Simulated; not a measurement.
# GaP (F-43m): modes against uniaxial strain along [110], part 2 of 3

Aim: how do the optical modes of GaP (F-43m) shift and split under this strain?

DFT PBE, scalar-relativistic, plane waves, PAW; PAW set soft_1.

So far, gap on the k-mesh (eV): step 2 (bringing the structure to rest) 1.58; step 3 (tight relaxation) 1.58.

## 4. Modes at rest

The modes at rest are the reference of the series, and the response to a field gives the dielectric tensor and the Born charges.

Input file input.yaml:

```yaml
crystal:
  lattice:
    - [0.0, 2.7532599356, 2.7532599356]
    - [2.7532599356, 0.0, 2.7532599356]
    - [2.7532599356, 2.7532599356, 0.0]
  atoms:
    - { symbol: P, position: [0.75, 0.75, 0.75] }
    - { symbol: Ga, position: [0.0, 0.0, 0.0] }
kpoints:
  mp_grid: { grid: [12, 12, 12] }
hamiltonian:
  xc: pbe
  pseudopotentials: { kind: paw, paw: { folder: soft_1 } }
scf:
  occupations: { method: fixed }
output:
  eigenvalues: true
phonons:
  method: dfpt
  dielectric: true
  rigid_motions: translations
```

Run with:

```console
$ dft run input.yaml --threads 4 --pin off --max-ram 10240MiB --backend cpu --events-out ev --progress --plain --runs-dir out
```

Numbers of over 12 decimals in the logs are rounded to 6 here.

The log of the run:

```text
[...]
Crystal: 2 atoms, lattice volume = 41.742 Å³
Basis set: ecut = 420 eV, 869 PW (Γ), exchange–correlation on 54×54×54 points (8 copies of the dense FFT grid, shifted against one another)
Bands: 13, of which v1, the nominal top of the filled ones, is band 9 counted from 1 (8 counted from 0)
Symmetry: 24 space group operations
k-points: 280 of 1728 (irreducible under 4 space group operations, time reversal used)
[...]
SCF iter   1: F=—  HF=-4539.704165 eV  |F-HF|=—  |Δ(HF+E_count)|=         —  Δρ=4.52e-2  dr2=6.80e-1  ethr=3.10e-3  ⟨swp⟩=5.0  Hψ=19636  notcnv=0  defer=522
[...]
SCF iter   8: F=-4539.564940 eV  HF=-4539.564940 eV  |F-HF|=3.46e-11  |Δ(HF+E_count)|=   2.25e-8  Δρ=2.38e-7  dr2=1.51e-11  ethr=1.00e-12  ⟨swp⟩=8.1  Hψ=29058  notcnv=0
SCF 1 converged in 8 iterations: F = -4539.564940 eV  dr2 = 1.51e-11
[...]
NSCF: frozen V_eff on 1 k-points
DFPT response loops at Γ: preconditioner auto → none (the input reference at scf.mixing.eps_inf says where Resta's filter doesn't serve); β = 0.50; Broyden in place of MSR1
── the response to a field inside a basis, on 12×12×12 k-points: an SCF that follows is theirs, and a resumed run solves both again ──
Bands: 10, of which v1, the nominal top of the filled ones, is band 9 counted from 1 (8 counted from 0)
k-points: 182 of 1728 (irreducible under 6 space group operations, time reversal used)
[...]
Eigensolver: Dense (182 Hₖ)
SCF iter   1: F=—  HF=-4539.564149 eV  |F-HF|=—  |Δ(HF+E_count)|=         —  Δρ=2.01e-4  dr2=6.57e-6  ethr=1.00e-1
[...]
SCF iter   4: F=-4539.564148 eV  HF=-4539.564148 eV  |F-HF|=7.00e-9  |Δ(HF+E_count)|=   7.72e-7  Δρ=5.84e-6  dr2=1.10e-8  ethr=3.43e-9
SCF 1 converged in 4 iterations: F = -4539.564148 eV  dr2 = 1.10e-8
[...]
WARN: field response: ε∞ stands inside a basis, on 12×12×12 points; the force constants stand on the 12×12×12 k-mesh, whose period is 12.45 times the interband length at k = (0.0000, 0.0000, 0.0000), direct gap 1.578 eV, under 14: take them and everything formed from them as unconverged, and compare with a denser kpoints.mp_grid
SCF converged after 8 iterations
Free energy (F): -4539.564940 eV
[...]
Internal energy: -4539.564940 eV  (E = F + TS)
E sigma→0 (E₀):  -4539.564940 eV
Fermi energy:    6.690324 eV
[...]
--- Band table (eV; the first three rows and the last of 280) ---
  k-point 0: bands = [... 5 lower, -5.5743, 6.6903, 6.6903, 6.6903, 8.2684, 10.5840, 10.5840, 10.5840]
  k-point 1: bands = [... 5 lower, -5.4873, 5.7805, 6.5856, 6.5856, 8.8024, 10.7467, 10.7467, 10.7569]
  k-point 2: bands = [... 5 lower, -5.2323, 4.3270, 6.3369, 6.3369, 8.9688, 11.1127, 11.1127, 11.6106]
  k-point 279: bands = [... 5 lower, -2.6672, 0.2760, 3.2593, 3.4170, 11.3850, 11.4205, 12.7038, 12.8426]
--- Phonons (Γ-DFPT): 2 representative perturbations + reference, on 280 of 1728 k-points (Σ response iterations 6) ---
  k mesh reduced under 4 symmetry operations, with k and −k counted as one. Each operation leaves every solved perturbation unchanged. A smaller set is not considered because the run solves the response to a homogeneous field
  ASR residual: 1.269e-4 → 0.000e0 eV/Å²; symmetrization residual: 4.397e-7 eV/Å²
  ASR residual per site (eV/Å²): 7.87e-5 1.27e-4
  Γ frequencies (cm⁻¹): 0.00 0.00 0.00 344.61 344.61 344.61
  ε∞ (high-frequency dielectric tensor):
       10.618982    -0.000000     0.000000
       -0.000000    10.618982     0.000000
        0.000000     0.000000    10.618982
  ε⁰ (static dielectric tensor: ions relaxed, cell fixed):
       12.851506    -0.000000    -0.000000
       -0.000000    12.851506    -0.000000
       -0.000000    -0.000000    12.851506
  ε⁰ − ε∞ (ionic part):
        2.232523    -0.000000    -0.000000
       -0.000000     2.232523    -0.000000
       -0.000000    -0.000000     2.232523
  softest optical mode at Γ: 344.61 cm⁻¹; the repairs (sum rule, projections) moved no ω² at Γ by more than (0.85 cm⁻¹)²
  Born effective charges Z* (e; rows j = field, columns β = displacement):
    site 0:
        -2.19621    0.00000    0.00000
        -0.00000   -2.19621   -0.00000
         0.00000   -0.00000   -2.19621
    site 1:
         2.19621   -0.00000   -0.00000
         0.00000    2.19621    0.00000
        -0.00000    0.00000    2.19621
  Z* charge neutrality: 3.326e-4 e pre-enforcement
  solved inside a basis spanned on kpoints, on 12×12×12 k-points, its susceptibility summed on 16×16×16: ε∞ is read to err by 3.2e-2, Z* by 1.4e-2 e (field_mesh: kpoints solves on kpoints); Z* is corrected for what the basis lacks
  optical modes at Γ without the LO–TO term, one row a degenerate level:
      ω (cm⁻¹)  modes    IR ((D/Å)²/amu)
        344.61      3            15.5660
  optical modes at Γ + LO–TO along q̂ = [1.0000, 0.0000, 0.0000]:
      ω (cm⁻¹)  modes    IR ((D/Å)²/amu)
        344.61      2            10.3773
        379.10      1             5.1887
  optical modes at Γ + LO–TO along q̂ = [0.0000, 1.0000, 0.0000]:
      ω (cm⁻¹)  modes    IR ((D/Å)²/amu)
        344.61      2            10.3773
        379.10      1             5.1887
  optical modes at Γ + LO–TO along q̂ = [0.0000, 0.0000, 1.0000]:
      ω (cm⁻¹)  modes    IR ((D/Å)²/amu)
        344.61      2            10.3773
        379.10      1             5.1887
```

Run time: 32 s. Hardware: 4 threads of Arm Neoverse V1, shared host; peak memory 0.82 GiB.

In the SCF lines HF is the Harris–Foulkes energy and dr2 the Hartree energy of the density residual, in eV; the loop may stop once dr2 is under the threshold and the program's other checks hold. Hψ counts applications of the Hamiltonian.

Numbers from this step:

| Property | Result |
| --- | --- |
| sum-rule residual before enforcement | 1.27e-4 eV/Å² |
| miss of the charge sum rule | 3.33e-4 e |
| estimated error of the dielectric tensor | 0.03191 |
| estimated error of the Born charges | 0.01382 e |
| point group | -43m |
| highest optical mode at the zone centre (no LO-TO term) | 344.6 cm⁻¹ |
| lowest optical zone-centre mode | 344.6 cm⁻¹ |
| mean high-frequency dielectric constant | 10.62 |
| largest Born charge (third of the trace) | -2.196 e |
| mean static dielectric constant | 12.85 |
| top of the zone-centre spectrum with the field | 379.1 cm⁻¹ |

Without the LO-TO term. Patterns of degenerate modes are one choice out of their space. Modes at Γ, with each element's share of the kinetic energy:

| mode | frequency (cm⁻¹) | symmetry | P % | Ga % |
| --- | --- | --- | --- | --- |
| 1 | 0.0 | acoustic | 31 | 69 |
| 2 | 0.0 | acoustic | 31 | 69 |
| 3 | 0.0 | acoustic | 31 | 69 |
| 4 | 344.6 | T2 | 69 | 31 |
| 5 | 344.6 | T2 | 69 | 31 |
| 6 | 344.6 | T2 | 69 | 31 |

Displacements in mode 5 (344.6 cm⁻¹), the largest set to 1:
```
P1   0.00  1.00  0.00
Ga2  0.00 -0.44  0.00
```

Optical modes at the zone centre, without and with the macroscopic field of the longitudinal modes; each column is sorted by frequency, so a row need not hold one and the same mode. Modes with and without the field, by row:

| rank among optical modes | no field (cm⁻¹) | q along (1, 0, 0) (cm⁻¹) |
| --- | --- | --- |
| 1 | 344.6 | 344.6 |
| 2 | 344.6 | 344.6 |
| 3 | 344.6 | 379.1 |

Born charge (rows field, columns displacement) (e), principal values of the symmetric part by kind of site:

| atom | atoms with these values | low | middle | high | mean |
| --- | --- | --- | --- | --- | --- |
| P1 | 1 | -2.20 | -2.20 | -2.20 | -2.20 |
| Ga2 | 1 | 2.20 | 2.20 | 2.20 | 2.20 |

In full for P1:

```
-2.20  0.00  0.00
 0.00 -2.20  0.00
 0.00  0.00 -2.20
```

High-frequency dielectric tensor:

```
10.62  0.00  0.00
 0.00 10.62  0.00
 0.00  0.00 10.62
```

Static dielectric tensor (ions relaxed, fixed cell):

```
12.85  0.00  0.00
 0.00 12.85  0.00
 0.00  0.00 12.85
```

Transverse modes. Lines of the infrared spectrum (strongest = 100):

| position (cm⁻¹) | label | relative intensity |
| --- | --- | --- |
| 345 | T2 | 100 |

Before it was imposed, the acoustic sum rule was missed by 1.3e-4 eV/Å² and the charge sum rule by 3.3e-4 e. Small misses are needed for a sound result but don't prove that mesh and cutoff are converged. The lowest optical mode is real, 345 cm⁻¹.

The log warns of the k mesh: “the force constants stand on the 12×12×12 k-mesh, whose period is 12.45 times the interband length at k = (0.0000, 0.0000, 0.0000), direct gap 1.578 eV, under 14: take them and everything formed from them as unconverged”. So the frequencies of this run count as unconverged too.

## 5. Relaxation of a member: uniaxial strain of +4 % along [110]

The cell takes a uniaxial strain of +4 % along [110]. The strained length and the angles are held, while the rest of the cell and the atoms relax.

input.yaml, the sections that differ from step 4:

```yaml
crystal:
  lattice:
    - [0.0555700799, 2.8078202532, 2.7188740753]
    - [2.8078202532, 0.0555700799, 2.7188740753]
    - [2.8633903332, 2.8633903332, 1.0e-10]
  atoms:
    - { symbol: P, position: [0.7518837942, 0.7518837942, 0.7481162058] }
    - { symbol: Ga, position: [-0.0018837942, -0.0018837942, 0.0018837942] }
  conventional_axes: [[0, 0, 1], [1, -1, 0], [1, 1, -1]]
output:
  forces: true
  stress: true
  eigenvalues: true
relax:
  adjacent_minimum: "off"
  f_tol: 0.001
  max_steps: 60
  cell: { stress_tol: 0.01, fix: [a, angles] }
# kpoints, hamiltonian, scf: as in step 4
# phonons: removed
```

The log of the run:

```text
[...]
Crystal: 2 atoms, lattice volume = 42.854 Å³
Basis set: ecut = 420 eV, 857 PW (Γ), exchange–correlation on 54×54×60 points (8 copies of the dense FFT grid, shifted against one another)
Bands: 13, of which v1, the nominal top of the filled ones, is band 9 counted from 1 (8 counted from 0)
Symmetry: 4 space group operations
[...]
k-points: 280 of 1728 (time reversal used)
[...]
--- Relaxed structure (4 steps of the walk, 4 accepted, 1 SCFs on fresh bases) ---
[...]
cell:  # Å, volume = 42.6663 Å³
    - [0.055661, 2.807730, 2.707169]
    - [2.807730, 0.055661, 2.707169]
    - [2.8633903332, 2.8633903332, 1.0265747275326515e-10]
  atoms:
    - { symbol: P, position: [0.752469, 0.752469, 0.747531] }
    - { symbol: Ga, position: [-0.00246868, -0.00246868, 0.00246868] }
[key lines of the parts left out:]
SCF converged after 6 iterations
Free energy (F): -4539.539644 eV
Fermi energy:    6.532376 eV
P = ⅓ Tr σ = -1.5824 GPa (-15.824 kbar)
```

Run time: 21 s. Hardware: 4 threads; peak memory 0.51 GiB; 82 s of CPU time.

The steps of the relaxation:

| step | energy less that of the first step (eV) | largest force component (eV/Å) | pressure (GPa) | volume (Å³) |
| --- | --- | --- | --- | --- |
| 1 | 0.0000 | 0.0502 | -1.86 | 42.85 |
| 2 | -0.0004 | 0.0156 | -1.62 | 42.70 |
| 3 | -0.0005 | 0.0012 | -1.58 | 42.66 |
| 4 | -0.0005 | 0.0001 | -1.58 | 42.67 |
| 5* | -0.0004 | 0.0001 | -1.58 | 42.67 |

Relaxation steps marked * repeat the geometry before them on a plane-wave basis chosen anew for their cell, so energy and pressure can jump there.

The run keeps the 4 symmetry operations that it works with, so distortions that break them were not tested.

| conventional cell, symmetrised | before | after | change |
| --- | --- | --- | --- |
| a (Å) | 3.892 | 3.892 | -0.0 % |
| b (Å) | 4.049 | 4.049 | +0.0 % |
| c (Å) | 5.438 | 5.414 | -0.4 % |
| volume (Å³/atom) | 21.43 | 21.33 | -0.4 % |

Final coordinates:

```
P Ga
1.0
     0.05566    2.80773    2.70717
     2.80773    0.05566    2.70717
     2.86339    2.86339    0.00000
P Ga
1 1
Direct
  0.75247 0.75247 0.74753
  0.99753 0.99753 0.00247
```

Numbers from this step:

| Item | Value |
| --- | --- |
| pressure | -1.582 GPa |
| gap on the k-mesh | 1.179 eV |
| volume per atom | 21.33 Å³ |

The largest force component left is 0.14 meV/Å.

## 6. Modes of this member: uniaxial strain of +4 % along [110]

The zone-centre modes follow for uniaxial strain of +4 % along [110].

input.yaml, the sections that differ from step 5:

```yaml
crystal:
  lattice:
    - [0.0556608257, 2.8077295074, 2.7071691892]
    - [2.8077295074, 0.0556608257, 2.7071691892]
    - [2.8633903332, 2.8633903332, 1.0e-10]
  atoms:
    - { symbol: P, position: [0.7524686781, 0.7524686781, 0.7475313219] }
    - { symbol: Ga, position: [-0.0024686781, -0.0024686781, 0.0024686781] }
output:
  eigenvalues: true
phonons:
  method: dfpt
# kpoints, hamiltonian, scf: as in step 5
# relax: removed
```

The log of the run:

```text
zone centre: on kpoints.mp_grid the ground state, and the responses unless they are solved on pairs of k-points, stand on 476 of the mesh's 1728 k-points, reduced under 2 symmetry operations, with k and −k counted as one. Each operation leaves every solved displacement unchanged or reverses it
[...]
Crystal: 2 atoms, lattice volume = 42.666 Å³
Basis set: ecut = 420 eV, 849 PW (Γ), exchange–correlation on 60×60×60 points (8 copies of the dense FFT grid, shifted against one another)
Bands: 13, of which v1, the nominal top of the filled ones, is band 9 counted from 1 (8 counted from 0)
Symmetry: 4 space group operations
k-points: 476 of 1728 (irreducible under 2 space group operations, time reversal used)
[...]
SCF iter   1: F=—  HF=-4539.675604 eV  |F-HF|=—  |Δ(HF+E_count)|=         —  Δρ=4.44e-2  dr2=6.70e-1  ethr=3.10e-3  ⟨swp⟩=5.0  Hψ=33204  notcnv=0  defer=932
[...]
SCF iter   9: F=-4539.539644 eV  HF=-4539.539644 eV  |F-HF|=4.55e-12  |Δ(HF+E_count)|=   2.81e-9  Δρ=2.09e-7  dr2=1.33e-11  ethr=1.00e-12  ⟨swp⟩=10.0  Hψ=46465  notcnv=0
SCF 1 converged in 9 iterations: F = -4539.539644 eV  dr2 = 1.33e-11
[...]
SCF converged after 9 iterations
Free energy (F): -4539.539644 eV
[...]
Internal energy: -4539.539644 eV  (E = F + TS)
E sigma→0 (E₀):  -4539.539644 eV
Fermi energy:    6.532375 eV
[...]
--- Band table (eV; the first three rows and the last of 476) ---
  k-point 0: bands = [... 5 lower, -5.6782, 6.2566, 6.4865, 6.5324, 7.7765, 10.1526, 10.3303, 10.5803]
  k-point 1: bands = [... 5 lower, -5.5965, 5.3964, 6.3721, 6.3831, 8.4034, 10.2920, 10.4904, 10.7229]
  k-point 2: bands = [... 5 lower, -5.3572, 3.9733, 6.1337, 6.1622, 8.7109, 10.6428, 11.0305, 11.2794]
  k-point 475: bands = [... 5 lower, -2.8604, 0.0694, 3.5675, 3.9876, 7.7661, 8.3538, 16.5177, 16.7120]
[...]
ASR residual: 1.678e-4 → 0.000e0 eV/Å²; symmetrization residual: 1.914e-6 eV/Å²
  ASR residual per site (eV/Å²): 8.77e-5 1.68e-4
  Γ frequencies (cm⁻¹): 0.00 0.00 0.00 323.77 334.98 344.16
  non-analytic LO–TO correction: not included (Born effective charges unavailable; polar crystals: no LO–TO splitting at Γ)
```

The job ended after 34 s (4 threads; peak memory 1 GiB).

This step gave:

```
sum-rule residual before enforcement                    : 1.68e-4 eV/Å²
point group                                             : mm2
highest optical mode at the zone centre (no LO-TO term) : 344.2 cm⁻¹
lowest optical zone-centre mode                         : 323.8 cm⁻¹
```

Without the LO-TO term. Patterns of degenerate modes are one choice out of their space. Modes at Γ, with each element's share of the kinetic energy:

| mode | frequency (cm⁻¹) | symmetry | P % | Ga % |
| --- | --- | --- | --- | --- |
| 1 | 0.0 | acoustic | 31 | 69 |
| 2 | 0.0 | acoustic | 31 | 69 |
| 3 | 0.0 | acoustic | 31 | 69 |
| 4 | 323.8 | B2 | 69 | 31 |
| 5 | 335.0 | A1 | 69 | 31 |
| 6 | 344.2 | B1 | 69 | 31 |

Displacements in mode 4 (323.8 cm⁻¹), the largest set to 1:
```
P1   1.00  1.00  0.00
Ga2 -0.44 -0.44  0.00
```

Displacements in mode 5 (335.0 cm⁻¹), the largest set to 1:
```
P1   0.00  0.00  1.00
Ga2  0.00  0.00 -0.44
```

Without the LO-TO term the lowest optical mode is real, 324 cm⁻¹, and the highest lies at 344.2 cm⁻¹.

## 7. A member of the series: uniaxial strain of -4 % along [110]

The cell takes a uniaxial strain of -4 % along [110]. The strained length and the angles are held, while the rest of the cell and the atoms relax.

input.yaml, the sections that differ from step 6:

```yaml
crystal:
  lattice:
    - [-0.0560939003, 2.6992234384, 2.7868600293]
    - [2.6992234384, -0.0560939003, 2.7868600293]
    - [2.643129538, 2.643129538, 0.0]
  atoms:
    - { symbol: P, position: [0.7479127306, 0.7479127306, 0.7520872694] }
    - { symbol: Ga, position: [0.0020872694, 0.0020872694, -0.0020872694] }
  conventional_axes: [[0, 0, 1], [1, -1, 0], [1, 1, -1]]
output:
  forces: true
  stress: true
  eigenvalues: true
relax:
  adjacent_minimum: "off"
  f_tol: 0.001
  max_steps: 60
  cell: { stress_tol: 0.01, fix: [a, angles] }
# kpoints, hamiltonian, scf: as in step 6
# phonons: removed
```

The log of the run:

```text
[...]
Crystal: 2 atoms, lattice volume = 40.592 Å³
Basis set: ecut = 420 eV, 809 PW (Γ), exchange–correlation on 54×54×50 points (8 copies of the dense FFT grid, shifted against one another)
Bands: 13, of which v1, the nominal top of the filled ones, is band 9 counted from 1 (8 counted from 0)
Symmetry: 4 space group operations
[...]
k-points: 280 of 1728 (time reversal used)
[...]
--- Relaxed structure (3 steps of the walk, 3 accepted, 1 SCFs on fresh bases) ---
[...]
cell:  # Å, volume = 40.7621 Å³
    - [-0.056484, 2.699614, 2.797778]
    - [2.699614, -0.056484, 2.797778]
    - [2.643129538, 2.643129538, -4.742129454241934e-11]
  atoms:
    - { symbol: P, position: [0.747170, 0.747170, 0.752830] }
    - { symbol: Ga, position: [0.00283023, 0.00283023, -0.00283023] }
[key lines of the parts left out:]
SCF converged after 7 iterations
Free energy (F): -4539.535420 eV
Fermi energy:    7.239707 eV
P = ⅓ Tr σ = 1.9211 GPa (19.211 kbar)
```

The job ended after 17 s (4 threads; peak memory 0.49 GiB; 66 s of CPU time).

[end of part 2 of 3]

[Logs are printed without paths, hosts, clocks, repeated set-up lines and the standing remarks that a program may print on its own settings, such as how far it seeks lower states.]

[Hosts, paths, dates, database ids (printed as entryN), source tags and the programs' standing remarks are cut or masked in the printed files.]
